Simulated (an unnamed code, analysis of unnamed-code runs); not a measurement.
Computed results, one entry a study.

### Migration in B2O3 (Cmc2_1): V_B hop (2.5 Å), charge −3

The cell holds 79 atoms: 31 B and 48 O. Its edges and angles: a = 9.090 Å, b = 9.090 Å, c = 8.269 Å, α = 90.0°, β = 90.0°, γ = 61.2°. It derives from B2O3 (space group Cmc2_1). Nearest the centre at fractional (0.418, 0.417, 0.409): O9 at 0.90 Å, B4 at 1.22 Å, O7 at 1.84 Å, O55 at 1.91 Å, O47 at 2.03 Å, B32 at 2.22 Å, B40 at 2.24 Å, O24 at 2.42 Å. The cell carries charge −3.

| Property | Result |
| --- | --- |
| method | plane-wave PAW DFT, PBEsol; relaxation of all atoms of a defect supercell at fixed charge in a uniform background (and 2 further levels or steps) |
| program | unnamed code |
| settings of one run | cutoff 420 eV, 1×1×1 k-mesh, hop length ideal 2.53791 Å, PAW set soft 2 |
| cost | 4 runs, 4.6 min in all on 4 threads of Arm Neoverse V2, shared host (the runs of this entry) |
| notes | In doubt: the saddle or end points were not verified (in some of the runs), which bears on barriers. The cell carries charge −3 in a uniform background. One k-point samples the zone, so gaps and level spacings can miss the band edges. In at least one step between neighbouring images a covalent bond changes partner or an atom goes far. The images sample such a step coarsely, so the top may lie higher. |
| end less start | 0.00 eV |
| hop length | 2.39 Å |
| band iterations, as the log counts them | 21 |

The top of the band lies 0.79 eV above the start and 0.79 eV above the end. Image 2 lies 0.541 eV under the start, so a lower structure than the start lies on the path, and the climb from it is at least 1.33 eV.

## A hop of B in B2O3 (Cmc2_1), charge −3

The cell holds 119 atoms: 47 B and 72 O. Its edges and angles: a = 9.090 Å, b = 9.090 Å, c = 12.403 Å, α = 90.0°, β = 90.0°, γ = 61.2°. It derives from B2O3 (space group Cmc2_1). Nearest the centre at fractional (0.417, 0.418, 0.439): O16 at 0.88 Å, B12 at 1.19 Å, O9 at 1.85 Å, O44 at 1.91 Å, O49 at 2.02 Å, B70 at 2.20 Å, B42 at 2.25 Å, O75 at 2.44 Å. The cell carries charge −3.

| Quantity | Value |
| --- | --- |
| method | plane-wave PAW DFT, PBEsol; relaxation of all atoms of a defect supercell at fixed charge in a uniform background (and 1 further level or step) |
| program | unnamed code |
| settings of one run | cutoff 420 eV, 1×1×1 k-mesh, hop length ideal 2.53791 Å, PAW set soft 2 |
| cost | 3 runs, 27 min in all on 4 threads of Arm Neoverse V2, shared host (the runs of this entry) |
| notes | In doubt: the saddle or end points were not verified (in some of the runs), which bears on barriers. The cell carries charge −3 in a uniform background. One k-point samples the zone, so gaps and level spacings can miss the band edges. In at least one step between neighbouring images a covalent bond changes partner or an atom goes far. The images sample such a step coarsely, so the top may lie higher. Limits: one k-point off the zone centre stands for the whole zone. |
| end less start | 0.00 eV |
| hop length | 2.36 Å |
| band iterations, as the log counts them | 21 |

The top of the band lies 0.66 eV above the start and 0.66 eV above the end. Image 2 lies 0.690 eV under the start, so a lower structure than the start lies on the path, and the climb from it is at least 1.35 eV.

[Hosts, paths, dates, database ids (printed as entryN), source tags and the programs' standing remarks are cut or masked in the printed files.]
